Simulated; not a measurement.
# Charge state +1 of S_i (4-fold void) in MgS (F-43m)

Wanted: the geometry of S_i (4-fold void) at charge +1 in MgS (F-43m), and the states that it brings. We take a cell of 54 host atoms with 1 S put in.

Program: an electronic-structure code. Level of theory: plane-wave PAW DFT, r2SCAN; relaxation and single points of a defect supercell at fixed charge in a uniform background. Results are calculated unless marked as measured.

**1. Starting point**

The cell holds 55 atoms: 27 Mg and 28 S. Its edges and angles: a = 12.014 Å, b = 12.014 Å, c = 12.014 Å, α = 60.0°, β = 60.0°, γ = 60.0°. It derives from MgS (space group F-43m). Nearest the centre at fractional (0.250, 0.250, 0.917): S55 at 0.00 Å, Mg25 at 2.45 Å, Mg7 at 2.45 Å, Mg19 at 2.45 Å, Mg29 at 2.45 Å, S8 at 2.83 Å, S20 at 2.83 Å, S2 at 2.83 Å. The cell carries charge +1.

As a file:

```xyz
55
Lattice="0.0000 8.4952 8.4952 8.4952 0.0000 8.4952 8.4952 8.4952 0.0000" Properties=species:S:1:pos:R:3 pbc="T T T"
Mg    0.0000    0.0000    0.0000
S     1.4159    1.4159    1.4159
Mg    2.8317    2.8317    0.0000
S     4.2476    4.2476    1.4159
Mg    5.6634    5.6634    0.0000
S     7.0793    7.0793    1.4159
Mg    2.8317    0.0000    2.8317
S     4.2476    1.4159    4.2476
Mg    5.6634    2.8317    2.8317
S     7.0793    4.2476    4.2476
Mg    8.4952    5.6634    2.8317
S     9.9110    7.0793    4.2476
Mg    5.6634    0.0000    5.6634
S     7.0793    1.4159    7.0793
Mg    8.4952    2.8317    5.6634
S     9.9110    4.2476    7.0793
Mg   11.3269    5.6634    5.6634
S    12.7427    7.0793    7.0793
Mg    0.0000    2.8317    2.8317
S     1.4159    4.2476    4.2476
Mg    2.8317    5.6634    2.8317
S     4.2476    7.0793    4.2476
Mg    5.6634    8.4952    2.8317
S     7.0793    9.9110    4.2476
Mg    2.8317    2.8317    5.6634
S     4.2476    4.2476    7.0793
Mg    5.6634    5.6634    5.6634
S     7.0793    7.0793    7.0793
Mg    8.4952    8.4952    5.6634
S     9.9110    9.9110    7.0793
Mg    5.6634    2.8317    8.4952
S     7.0793    4.2476    9.9110
Mg    8.4952    5.6634    8.4952
S     9.9110    7.0793    9.9110
Mg   11.3269    8.4952    8.4952
S    12.7427    9.9110    9.9110
Mg    0.0000    5.6634    5.6634
S     1.4159    7.0793    7.0793
Mg    2.8317    8.4952    5.6634
S     4.2476    9.9110    7.0793
Mg    5.6634   11.3269    5.6634
S     7.0793   12.7427    7.0793
Mg    2.8317    5.6634    8.4952
S     4.2476    7.0793    9.9110
Mg    5.6634    8.4952    8.4952
S     7.0793    9.9110    9.9110
Mg    8.4952   11.3269    8.4952
S     9.9110   12.7427    9.9110
Mg    5.6634    5.6634   11.3269
S     7.0793    7.0793   12.7427
Mg    8.4952    8.4952   11.3269
S     9.9110    9.9110   12.7427
Mg   11.3269   11.3269   11.3269
S    12.7427   12.7427   12.7427
S     9.9110    9.9110    4.2476
```

The host's dielectric constants go in as inputs: 4.14 for the electrons alone, 6.73 with the ions, computed on the host (DFPT, PBEsol, on the r2SCAN cell), and a cell off the functional's own equilibrium shifts the ionic part.

The cell's shortest repeat is 12.0 Å.

The total moment is held at 1 μB.

**2. Geometry, r2SCAN**

Each atom starts 0.05 Å or so off its site in a random direction: a symmetric start keeps its symmetry, and would miss off-centre moves and Jahn–Teller distortions. Forces are taken at one point at (¼, ¼, ¼). The cell holds 1 electron fewer than the neutral one, with a uniform background that keeps it neutral on the whole. The electron count is odd, so at least one spin is unpaired; this run locks the moment at 1 μB.

Contents of qp1_M1.relax/input.yaml:

```yaml
crystal:
  lattice:
    - [0.0, 2.83172021, 2.83172021]
    - [2.83172021, 0.0, 2.83172021]
    - [2.83172021, 2.83172021, 0.0]
  atoms:
    - { symbol: Mg, position: [0.0, 0.0, 0.0] }
    - { symbol: S, position: [0.25, 0.25, 0.25] }
  supercell: [3, 3, 3]
  defects: [{ interstitial: { symbol: S, position: [0.25, 0.25, 0.916667] } }]
total_charge: 1
basis:
  ecutwfc: 500
  xc_grid: 2
hamiltonian:
  xc: r2scan
  pseudopotentials: { kind: paw, paw: { folder: soft_1 } }
kpoints:
  mp_grid: { grid: [1, 1, 1], shift: [0.25, 0.25, 0.25] }
magnetization:
  spin_polarized: true
  initial_magnetization: 1
  spin_locking: { lock_magnetization: hard }
scf:
  occupations: { method: fixed }
  max_iter: 80
output:
  forces: true
  charged_corrections: { epsilon: 4.14, static_epsilon: 6.73 }
relax:
  f_tol: 0.02
  max_steps: 80
  random_displacement: { amplitude: 0.05, seed: 6143 }
checkpoint:
  write: "../qp1_M1.relax.run"
  compress: false
  write_wavefunctions: true
  write_every: 100000
```

The run is started by

```
> dft run input.yaml --threads 4 --pin off --max-ram 15073MiB --backend cpu --events-out ev --progress --plain --runs-dir out
```

Numbers of over 12 decimals in the logs are rounded to 6 here.

The program printed:

```text
[... repeated set-up lines and file paths are left out, and long positions are rounded to six places ...]
Warning: This run holds its total moment fixed (magnetization.spin_locking.lock_magnetization: hard) and mixes its density by anderson or broyden (scf.mixing.algorithm, typed or taken by auto). [...]
Engine: dft, aarch64-unknown-linux-gnu
Pseudopotentials: kind: paw
Pseudopotential: Mg, paw, valence charge 10, recommended cutoff 500 eV (meta_gga), soft_1/Mg.paw
Pseudopotential: S, paw, valence charge 6, recommended cutoff 500 eV (meta_gga), soft_1/S.paw
Functional definition: r2SCAN
  parameter k0 = 0.174
  parameter k1 = 0.065
  parameter a1 = 4.9479
  exchange = r2scan_x(k0 = k0, k1 = k1, a1 = a1)
  correlation = r2scan_c
Crystal: 55 atoms, lattice volume = 1226.153 Å³
Basis set: ecut = 500 eV, 30923 PW (Γ), exchange–correlation on 180×180×180 points (8 copies of the dense FFT grid, shifted against one another)
Bands: 274, of which v1, the nominal top of the filled ones, is band 219 counted from 1 (218 counted from 0)
Symmetry: 1 space group operations
k-points: 1
Non-local potential: Mg, projectors of the file, l = 0: 3, l = 1: 2, l = 2: 1
Non-local potential: S, projectors of the file, l = 0: 2, l = 1: 2, l = 2: 1
PAW form: soft (Blöchl's): semilocal exchange-correlation on the pseudo side does not see the compensation charge
PAW frozen core: Mg, regenerated for the run's functional (the file was generated under x = pbe(κ = 0.804, μ = 0.219515), c = pbe(β = 0.066725))
PAW frozen core: S, regenerated for the run's functional (the file was generated under x = pbe(κ = 0.804, μ = 0.219515), c = pbe(β = 0.066725))
PAW one-centre angular grid: Mg, 302 points (default); XC on 224 Gauss nodes
PAW one-centre angular grid: S, 302 points (default); XC on 160 Gauss nodes
Initial density: superposition of atomic densities (chi_scale 0.1, normalization cell, long waves kept (reshape's long-wave potential 0.17 eV rms))
Starting moments: Σ|m| = 1 μB on 55 of 55 sites
Initial wavefunctions: pseudopotential atomic-orbital guess
Functional: x = r2scan, c = r2scan; τ floored in thin density (d = 2e-4 eV/Å³)
SCF iter   1: F=—  HF=-77461.630871 eV  |F-HF|=—  |Δ(HF+E_count)|=         —  Δρ=2.41e-2 (↑2.16e-2 ↓2.41e-2)  dr2=2.53e1  dr2_τ=1.16e-1  dr2_m=1.24e-1  M=1.000 μB ∫|m|=1.040 μB  β_m=1.20  ethr=3.10e-3  ⟨swp⟩=5.0  Hψ=1585  notcnv=0  defer=106
preconditioner: auto → Resta (q_TF=auto, 2.297 Å⁻¹)  ε∞=3.2  [insulator: Δε(μ)=0.041 eV  Ē_g=10.718 eV  n_scr=258 (ndim 8)  ℏωp=15.8 eV  f_vac=0.000  ε∞_Penn≈3.2]
spin=Collinear: Resta preconditioning applied to the charge; magnetization (m = ρ↑ − ρ↓) channel mixes plain (no charge-response kernel on spin).
SCF iter   2: F=—  HF=-77460.853936 eV  |F-HF|=—  |Δ(HF+E_count)|=   7.77e-1  Δρ=1.58e-2 (↑1.58e-2 ↓1.57e-2)  dr2=1.14e1  dr2_τ=4.22e-2  dr2_m=5.42e-2  M=1.000 μB ∫|m|=1.822 μB  β_m=1.20  ethr=3.10e-3  ⟨swp⟩=3.0  Hψ=813  notcnv=0  defer=106  κ⁻¹=1.0e0(r=1)
SCF iter   3: F=—  HF=-77461.933680 eV  |F-HF|=—  |Δ(HF+E_count)|=    1.08e0  Δρ=7.80e-3 (↑7.39e-3 ↓7.80e-3)  dr2=2.97e0  dr2_τ=1.83e-2  dr2_m=4.90e-3  M=1.000 μB ∫|m|=2.810 μB  β_m=1.20  ethr=2.61e-3  ⟨swp⟩=3.0  Hψ=746  notcnv=0  defer=107  κ⁻¹=2.6e-1(r=2)
SCF iter   4: F=—  HF=-77462.612902 eV  |F-HF|=—  |Δ(HF+E_count)|=   6.79e-1  Δρ=3.64e-3 (↑3.64e-3 ↓3.58e-3)  dr2=6.82e-1  dr2_τ=3.90e-3  dr2_m=1.12e-2  M=1.000 μB ∫|m|=2.978 μB  β_m=1.20  ethr=6.79e-4  ⟨swp⟩=3.0  Hψ=811  notcnv=0  defer=107  κ⁻¹=3.4e-2(r=3)
SCF iter   5: F=—  HF=-77462.822181 eV  |F-HF|=—  |Δ(HF+E_count)|=   2.09e-1  Δρ=1.60e-3 (↑1.60e-3 ↓1.44e-3)  dr2=1.02e-1  dr2_τ=6.72e-4  dr2_m=3.35e-3  M=1.000 μB ∫|m|=2.786 μB  β_m=1.20  ethr=1.56e-4  ⟨swp⟩=3.0  Hψ=676  notcnv=0  defer=107  κ⁻¹=7.1e-3(r=4)
SCF iter   6: F=—  HF=-77462.853494 eV  |F-HF|=—  |Δ(HF+E_count)|=   3.13e-2  Δρ=8.43e-4 (↑7.94e-4 ↓8.43e-4)  dr2=2.77e-2  dr2_τ=1.48e-4  dr2_m=4.18e-4  M=1.000 μB ∫|m|=2.798 μB  β_m=1.20  ethr=2.34e-5  ⟨swp⟩=3.0  Hψ=812  notcnv=0  defer=107  κ⁻¹=2.0e-3(r=5)
SCF iter   7: F=—  HF=-77462.859244 eV  |F-HF|=—  |Δ(HF+E_count)|=   5.75e-3  Δρ=4.66e-4 (↑4.66e-4 ↓4.44e-4)  dr2=7.89e-3  dr2_τ=5.37e-5  dr2_m=1.46e-4  M=1.000 μB ∫|m|=2.825 μB  β_m=1.20  ethr=6.33e-6  ⟨swp⟩=3.0  Hψ=676  notcnv=0  defer=107  κ⁻¹=5.1e-4(r=6)
SCF iter   8: F=—  HF=-77462.863924 eV  |F-HF|=—  |Δ(HF+E_count)|=   4.68e-3  Δρ=2.10e-4 (↑1.82e-4 ↓2.10e-4)  dr2=1.61e-3  dr2_τ=1.39e-5  dr2_m=5.98e-5  M=1.000 μB ∫|m|=2.821 μB  β_m=1.20  ethr=1.81e-6  ⟨swp⟩=2.5  Hψ=675  notcnv=0  defer=107  κ⁻¹=1.1e-4(r=7)
SCF iter   9: F=—  HF=-77462.864830 eV  |F-HF|=—  |Δ(HF+E_count)|=   9.05e-4  Δρ=1.26e-4 (↑1.26e-4 ↓1.25e-4)  dr2=5.71e-4  dr2_τ=5.50e-6  dr2_m=5.89e-6  M=1.000 μB ∫|m|=2.814 μB  β_m=1.20  ethr=3.69e-7  ⟨swp⟩=2.0  Hψ=672  notcnv=0  defer=107  κ⁻¹=2.5e-5(r=8)
SCF iter  10: F=—  HF=-77462.865340 eV  |F-HF|=—  |Δ(HF+E_count)|=   5.10e-4  Δρ=5.11e-5 (↑5.11e-5 ↓4.58e-5)  dr2=9.53e-5  dr2_τ=9.21e-7  dr2_m=3.41e-6  M=1.000 μB ∫|m|=2.815 μB  β_m=1.20  ethr=1.31e-7  ⟨swp⟩=2.0  Hψ=776  notcnv=0  defer=107  κ⁻¹=7.6e-6(r=8)
SCF iter  11: F=—  HF=-77462.865379 eV  |F-HF|=—  |Δ(HF+E_count)|=   3.93e-5  Δρ=2.37e-5 (↑2.30e-5 ↓2.37e-5)  dr2=2.43e-5  dr2_τ=1.56e-7  dr2_m=5.23e-7  M=1.000 μB ∫|m|=2.816 μB  β_m=1.20  ethr=2.18e-8  ⟨swp⟩=2.0  Hψ=669  notcnv=0  defer=107  κ⁻¹=6.8e-6(r=8)
SCF iter  12: F=—  HF=-77462.865389 eV  |F-HF|=—  |Δ(HF+E_count)|=   9.53e-6  Δρ=1.21e-5 (↑1.10e-5 ↓1.21e-5)  dr2=5.01e-6  dr2_τ=4.78e-8  dr2_m=2.49e-7  M=1.000 μB ∫|m|=2.815 μB  β_m=1.20  ethr=2.29e-9  ⟨swp⟩=4.0  Hψ=1574  notcnv=0  κ⁻¹=8.7e-6(r=8)
SCF iter  13: F=-77462.865392 eV  HF=-77462.865391 eV  |F-HF|=8.15e-7  |Δ(HF+E_count)|=   2.16e-6  Δρ=7.80e-6 (↑6.80e-6 ↓7.80e-6)  dr2=2.22e-6  dr2_τ=1.49e-8  dr2_m=6.89e-8  M=1.000 μB ∫|m|=2.815 μB  ethr=1.15e-9  ⟨swp⟩=4.0  Hψ=1435  notcnv=0
SCF 1 converged in 13 iterations: F = -77462.865392 eV  dr2 = 2.22e-6
  greatest PAW one-centre occupation: 1.000 electrons in one spin orbital (limit 2), on the Mg atom at site 18 (counted from 0), in its partial waves of l = 0
relax step   1: F+E_penalty+E_count = -77462.86539180 eV  Δ(F+E_penalty+E_count) = +0.000e0 eV  max|allowed force component| = 1.297e0 eV/Å  Δτ_max = 0.0000 Å  (13 SCF iters, dr2 threshold 1.00e-5 eV, accepted)
[... the SCF cycles and remarks between the steps are left out from here to the last step ...]
relax step   2: F+E_penalty+E_count = -77463.73707010 eV  Δ(F+E_penalty+E_count) = -8.717e-1 eV  max|allowed force component| = 4.919e-1 eV/Å  Δτ_max = 0.1033 Å  (8 SCF iters, dr2 threshold 1.00e-4 eV, accepted)
[...]
SCF iter   4: F=—  HF=-77463.849323 eV  |F-HF|=—  |Δ(HF+E_count)|=   1.91e-4  Δρ=7.91e-5 (↑7.72e-5 ↓7.91e-5)  dr2=2.12e-4  dr2_τ=2.22e-6  dr2_m=1.03e-6  M=1.000 μB ∫|m|=2.778 μB  β_m=1.20  ethr=1.39e-7  ⟨swp⟩=2.0  Hψ=885  notcnv=0  defer=101  κ⁻¹=1.0e-2(r=3)
SCF iter   5: F=—  HF=-77463.849395 eV  |F-HF|=—  |Δ(HF+E_count)|=   7.22e-5  Δρ=2.55e-5 (↑2.55e-5 ↓2.52e-5)  dr2=2.30e-5  dr2_τ=3.85e-7  dr2_m=1.98e-6  M=1.000 μB ∫|m|=2.778 μB  β_m=1.20  ethr=4.84e-8  ⟨swp⟩=2.5  Hψ=967  notcnv=0  defer=100  κ⁻¹=2.6e-3(r=4)
SCF iter   6: F=—  HF=-77463.849968 eV  |F-HF|=—  |Δ(HF+E_count)|=   5.73e-4  Δρ=1.27e-5 (↑1.20e-5 ↓1.27e-5)  dr2=9.44e-6  dr2_τ=6.79e-8  dr2_m=2.32e-7  M=1.000 μB ∫|m|=2.779 μB  β_m=1.20  ethr=5.27e-9  ⟨swp⟩=2.0  Hψ=885  notcnv=0  defer=100  κ⁻¹=8.3e-4(r=5)
SCF iter   7: F=—  HF=-77463.849970 eV  |F-HF|=—  |Δ(HF+E_count)|=   1.73e-6  Δρ=7.95e-6 (↑7.95e-6 ↓7.68e-6)  dr2=3.06e-6  dr2_τ=1.81e-8  dr2_m=2.88e-8  M=1.000 μB ∫|m|=2.778 μB  β_m=1.20  ethr=2.16e-9  ⟨swp⟩=2.5  Hψ=670  notcnv=0  defer=100  κ⁻¹=2.5e-4(r=6)
SCF iter   8: F=—  HF=-77463.849970 eV  |F-HF|=—  |Δ(HF+E_count)|=   8.59e-7  Δρ=3.84e-6 (↑3.48e-6 ↓3.84e-6)  dr2=6.73e-7  dr2_τ=6.03e-9  dr2_m=2.66e-8  M=1.000 μB ∫|m|=2.778 μB  β_m=1.20  ethr=7.00e-10  ⟨swp⟩=2.0  Hψ=669  notcnv=0  defer=100  κ⁻¹=4.2e-5(r=7)
SCF iter   9: F=—  HF=-77463.849971 eV  |F-HF|=—  |Δ(HF+E_count)|=   2.14e-7  Δρ=1.59e-6 (↑1.59e-6 ↓1.56e-6)  dr2=1.18e-7  dr2_τ=8.34e-10  dr2_m=2.24e-9  M=1.000 μB ∫|m|=2.778 μB  β_m=1.20  ethr=1.54e-10  ⟨swp⟩=3.0  Hψ=851  notcnv=0  defer=100  κ⁻¹=1.3e-5(r=8)
SCF iter  10: F=-77463.849971 eV  HF=-77463.849971 eV  |F-HF|=1.18e-8  |Δ(HF+E_count)|=   6.67e-8  Δρ=8.80e-7 (↑8.80e-7 ↓7.71e-7)  dr2=2.98e-8  dr2_τ=1.59e-10  dr2_m=7.78e-10  M=1.000 μB ∫|m|=2.778 μB  ethr=2.29e-11  ⟨swp⟩=4.0  Hψ=1624  notcnv=0
SCF 6 converged in 10 iterations: F = -77463.849971 eV  dr2 = 2.98e-8
relax step   6: F+E_penalty+E_count = -77463.84997065 eV  Δ(F+E_penalty+E_count) = -2.439e-3 eV  max|allowed force component| = 5.735e-3 eV/Å  Δτ_max = 0.0167 Å  (10 SCF iters, accepted)
NSCF: frozen V_eff on 1 k-points
the band table was solved once a step of the walk had ended and its energy, with any forces and stress, was formed, with the checks that follow a solve (2660 applications of the Hamiltonian). They found nothing against the state; [...]
iter 1 solved again at ethr=6.83e-12 eV; its pass at ethr=3.10e-3 eV (dr2=2.98e-8 eV) is discarded
SCF iter   1: F=—  HF=-77463.849971 eV  |F-HF|=—  |Δ(HF+E_count)|=         —  Δρ=8.80e-7 (↑8.80e-7 ↓7.71e-7)  dr2=2.98e-8  dr2_τ=1.59e-10  dr2_m=7.78e-10  M=1.000 μB ∫|m|=2.778 μB  β_m=1.20  ethr=6.83e-12  ⟨swp⟩=1.0  Hψ=1528  notcnv=0
SCF iter   2: F=-77463.849971 eV  HF=-77463.849971 eV  |F-HF|=8.13e-9  |Δ(HF+E_count)|=   8.22e-9  Δρ=5.97e-7 (↑5.89e-7 ↓5.97e-7)  dr2=1.66e-8  dr2_τ=7.51e-11  dr2_m=6.70e-11  M=1.000 μB ∫|m|=2.778 μB  ethr=6.81e-12  ⟨swp⟩=3.5  Hψ=1215  notcnv=0
SCF 7 converged in 2 iterations: F = -77463.849971 eV  dr2 = 1.66e-8
NSCF: frozen V_eff on 1 k-points
the band table was solved once a step of the walk had ended and its energy, with any forces and stress, was formed, with the checks that follow a solve (1824 applications of the Hamiltonian). They found nothing against the state; [...]
SCF converged after 2 iterations
Stability not checked: this state was not tested for a lower state beside it, because the mixer in use, unlike msr1, does not test its closes by its own steps (another_mixer; see scf.mixing.algorithm and scf.lower_state_search)
Magnetization: 1.0000 μB (219.0000 up, 218.0000 down)
Absolute magnetization: 2.7660 μB (∫|ρ↑−ρ↓|, with the PAW one-centre terms)
Spin contamination: 0.9555 ħ² per cell (⟨S²⟩ above its minimum at these occupations)
Per-site moments (μB) at R_I (Å): [(-0.00287695, 1.005341), (-0.169127, 1.013407), (-0.00223868, 1.003585), [... 52 left out ...]
Free energy (F): -77463.849971 eV
Harris-Foulkes:  -77463.849971 eV  (|F-HF|=8.13e-9)
Internal energy: -77463.849971 eV  (E = F + TS)
E sigma→0 (E₀):  -77463.849971 eV
Fermi energy:    3.615716 (↑ 3.606953, ↓ 3.615716) eV
--- Per-component energies (eV) ---
  E_band       = -10415.671725
  E_kinetic    = 4874.736739
  E_local      = -53534.006692  (includes V_loc(G=0)·N_el)
  E_nonlocal   = 6224.928204
  E_hartree    = 18606.176219
  E_xc         = -3048.932819
  E_vxc        = -3495.799752  (∫ρ·V_xc dr)
  E_paw        = -25510.024824  (= ΣΔE_a)
  E_vpaw       = -1879.899488  (= ΣTr[D̂ρ^β])
  E_aug_tail   = -0.000548  (compensation charges beyond the density's cutoff)
  E_vtau       = 182.017328  (kinetic-family band-sum trace: ∫τ·v_τ [+ j·A + Jᵃ·Aᵃ] dr)
  E_ewald      = -25072.945164
  E_core_change = -3.781086  (= ΣΔE_core)
  E_smearing   = -0.000000  (= −TS)
  E_closure    = 0.000000  (closes the sum)
  E_deformation_potential = 10.633752  (in the stress; not in F)
  Σ components = -77463.849971   (vs F -77463.849971, Δ=0.00e0)
--- Forces (eV/Å), atoms counted from 1 ---
  atom   1  Mg     0.00230646     0.00048868     0.00239461
  atom   2  S      0.00250294    -0.00190256    -0.00141231
  [... 4 atoms left out ...]
  atom   7  Mg    -0.00554277    -0.00056681    -0.00533699
  atom   8  S     -0.00235712     0.00338152     0.00134096
  [... 3 atoms left out ...]
  atom  12  S     -0.00020807    -0.00193292     0.00069245
  [... 6 atoms left out ...]
  atom  19  Mg     0.00135832    -0.00514961     0.00246055
  atom  20  S      0.00198777     0.00076803     0.00219251
  [... 4 atoms left out ...]
  atom  25  Mg     0.00284992     0.00554509     0.00544629
  [... 3 atoms left out ...]
  atom  29  Mg    -0.00033304     0.00310919    -0.00185117
  atom  30  S     -0.00072327     0.00029414    -0.00075471
  [... 24 atoms left out ...]
  atom  55  S      0.00429812    -0.00072180     0.00249181
  max |Σ_I F_I| component: 3.41e-2 eV/Å
--- Charged-cell corrections in eV (Makov–Payne, q = +1.000 e, ε = 6.730) ---
  F (periodic)     = -77463.849971  (uncorrected; the corrections below are reported, never added to it)
  E_corr1          = +0.288690  (monopole, q²α_M/2εL)
  F Makov-Payne    = -77463.561281  (F + E_corr1; no measured alignment; for a localised charge, not one spread in a band: unchecked)
  no potential alignment in this run, which stands beside a crystal: run the host's input off dft write-host-input, and read the two finished runs by dft place-levels (neither reads a slab, a wire or a sheet, whose cell leaves a vacuum)
--- Band table (eV) ---
  k-point 0 ↑: bands = ["-73.8526", "-73.7865", "-73.7691", "-73.7644", [... 266 left out ...] "11.2813", "11.2917", "11.2933", "11.3740"]
  k-point 0 ↓: bands = ["-73.8528", "-73.7868", "-73.7693", "-73.7645", [... 266 left out ...] "11.2966", "11.3004", "11.3054", "11.4008"]
--- Relaxed structure (6 steps of the walk, 5 accepted, 0 SCFs on fresh bases) ---
  F+E_penalty+E_count = -77463.84997065 eV   max|allowed force component| = 5.735e-3 eV/Å
  atoms:
    - { symbol: Mg, position: [-0.001114, -0.002207, -0.002233] }
    - { symbol: S, position: [0.079450, 0.077676, 0.088695] }
    [... 4 atoms left out ...]
    - { symbol: Mg, position: [-0.007229, 0.335656, 7.805841726077345e-5] }
    - { symbol: S, position: [0.078676, 0.420986, 0.088630] }
    [... 3 atoms left out ...]
    - { symbol: S, position: [0.080376, 0.421431, 0.743716] }
    [... 6 atoms left out ...]
    - { symbol: Mg, position: [0.337142, -0.010470, 0.000900] }
    - { symbol: S, position: [0.422033, 0.077001, 0.089060] }
    [... 4 atoms left out ...]
    - { symbol: Mg, position: [0.339070, 0.338493, 0.002905] }
    [... 3 atoms left out ...]
    - { symbol: Mg, position: [0.336168, 0.335647, 0.656222] }
    - { symbol: S, position: [0.422585, 0.421777, 0.742597] }
    [... 24 atoms left out ...]
    - { symbol: S, position: [0.254263, 0.249935, 0.922599] }
```

It took 8.4 min on 4 threads of Arm Neoverse V1, shared host; peak memory 5 GiB; 33 min of CPU time.

Relaxation path:

| step | energy less that of the first step (eV) | largest force component (eV/Å) |
| --- | --- | --- |
| 1 | 0.0000 | 1.2968 |
| 2 | -0.8717 | 0.4919 |
| 3 | -0.9795 | 0.0778 |
| 4 | -0.9821 | 0.0521 |
| 5 | -0.9813 | 0.0931 |
| 6 | -0.9846 | 0.0057 |

Relaxation step 5 was tried and not accepted.

The atoms that moved most (Å, from the sites as typed, ahead of the random displacement, the mean shift of all atoms taken out):

| atom | dx | dy | dz | length |
| --- | --- | --- | --- | --- |
| Mg25 | 0.075 | 0.070 | 0.086 | 0.134 |
| Mg19 | -0.075 | 0.037 | -0.063 | 0.105 |
| S55 | 0.056 | 0.083 | 0.029 | 0.105 |
| Mg29 | -0.063 | -0.068 | 0.037 | 0.100 |
| S20 | 0.001 | 0.091 | -0.015 | 0.092 |
| S30 | -0.013 | -0.016 | 0.087 | 0.089 |
| S8 | 0.088 | 0.002 | -0.010 | 0.088 |
| S2 | 0.004 | 0.009 | -0.088 | 0.088 |

The largest force component ends at 0.0057 eV/Å, within the tolerance of 0.02 eV/Å. The energy fell by 0.98 eV, counted from the randomly displaced start.

Neighbours of S55 at the end:

| atom | distance (Å) |
| --- | --- |
| Mg25 | 2.489 |
| Mg19 | 2.558 |
| Mg7 | 2.568 |
| Mg29 | 2.615 |
| S20 | 2.840 |
| S8 | 2.865 |
| S30 | 2.892 |
| S2 | 2.950 |
| S24 | 2.971 |
| S12 | 2.998 |

(Continued in part 2 of 2.)

[Logs are printed without paths, hosts, clocks, repeated set-up lines and the standing remarks that a program may print on its own settings, such as how far it seeks lower states.]

[Hosts, paths, dates, database ids (printed as entryN), source tags and the programs' standing remarks are cut or masked in the printed files.]

[A defect's name tells the site on which it was built; relaxed atoms can leave that site.]

[For some hosts the program warned that the k-mesh of the response run may be too coarse for force constants and the static dielectric constant; such warnings are not shown here.]
